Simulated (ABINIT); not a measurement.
Two runs on CdWO4 (P2/c).

```
Cd W O
1.0
     5.04000    0.00000    0.00000
     0.00000    5.87010    0.00000
    -0.13096    0.00000    5.08241
Cd W O
2 2 8
Direct
  0.50000 0.69729 0.25000
  0.50000 0.30271 0.75000
  0.00000 0.17855 0.25000
  0.00000 0.82145 0.75000
  0.20180 0.09550 0.95040
  0.79820 0.09550 0.54960
  0.79820 0.90450 0.04960
  0.20180 0.90450 0.45040
  0.24200 0.37030 0.38390
  0.75800 0.37030 0.11610
  0.75800 0.62970 0.61610
  0.24200 0.62970 0.88390
```

The cell and positions come from the Crystallography Open Database and are kept as given unless a step says otherwise. Spin-orbit coupling is left out unless a run names it.

The first (ABINIT, G0W0 on LDA, norm-conserving files, 2×2×2 mesh, 139 bands, screening to 89.8 eV, Godby-Needs plasmon pole) moved the gap on the mesh from 3.00 eV to 5.01 eV.

Question: What gap does the second give (ABINIT, evGW on LDA, norm-conserving files, 2×2×2 mesh, 139 bands, screening to 89.8 eV, Godby-Needs plasmon pole, carried to self-consistency)?

5.82 eV, that is +0.81 eV from the first. Updating W too weakens the screening and widens the gap further.

The 2×2×2 mesh is coarse for this cell, which bears on the long-range parts of exchange and screening.

In the updated screening the q = 0 part is built from Kohn-Sham bands under a rigid shift, the other q from the quasiparticle levels.

Measured cost of this study's runs, whether or not they are used above (ABINIT, LDA, CdWO4, 12 atoms, cutoff 47 Ha), all on 4 MPI ranks of Arm Neoverse V1, shared host:

| run | k-mesh | bands | screening cutoff | frequencies | runs | wall time |
| --- | --- | --- | --- | --- | --- | --- |
| SCF | 4×4×4 | – | – | – | 1 | 14 min |
| states at fixed density | 2×2×2 | 151 | – | – | 1 | 5.5 min |
| screening | 2×2×2 | 139 | 3.3 Ha | plasmon pole | 1 | 6 min |
| G0W0 self-energy | 2×2×2 | 139 | 3.3 Ha | plasmon pole | 1 | 21 s |
| screening, one cycle | 2×2×2 | 139 | 3.3 Ha | plasmon pole | 6 | 75 s to 4.4 min each |
| evGW self-energy, one cycle | 2×2×2 | 139 | 3.3 Ha | plasmon pole | 3 | 11 min each |

Each time is that of one step. Some steps read the files of earlier runs, which need not all be listed here.

[Paths, hosts, dates, memory and timing lines, banners, echoed tables and standing remarks are left out of the program output.]

[Logs are printed without paths, hosts, clocks, repeated set-up lines and the standing remarks that a program may print on its own settings, such as how far it seeks lower states.]

[Runs of the session that timed out or met a known fault of the program may be left out.]

[Hosts, paths, dates, database ids (printed as entryN), source tags and the programs' standing remarks are cut or masked in the printed files.]

[G0W0 gaps are taken among the corrected bands and points alone; a level outside them can change the order at an edge.]

[Where the unnamed code stands beside ABINIT at settings called matched, ABINIT's density can come from a denser mesh and the files from another edition; pairs whose starting gaps differed by over 0.03 eV were left out, so agreement reads better than it is.]
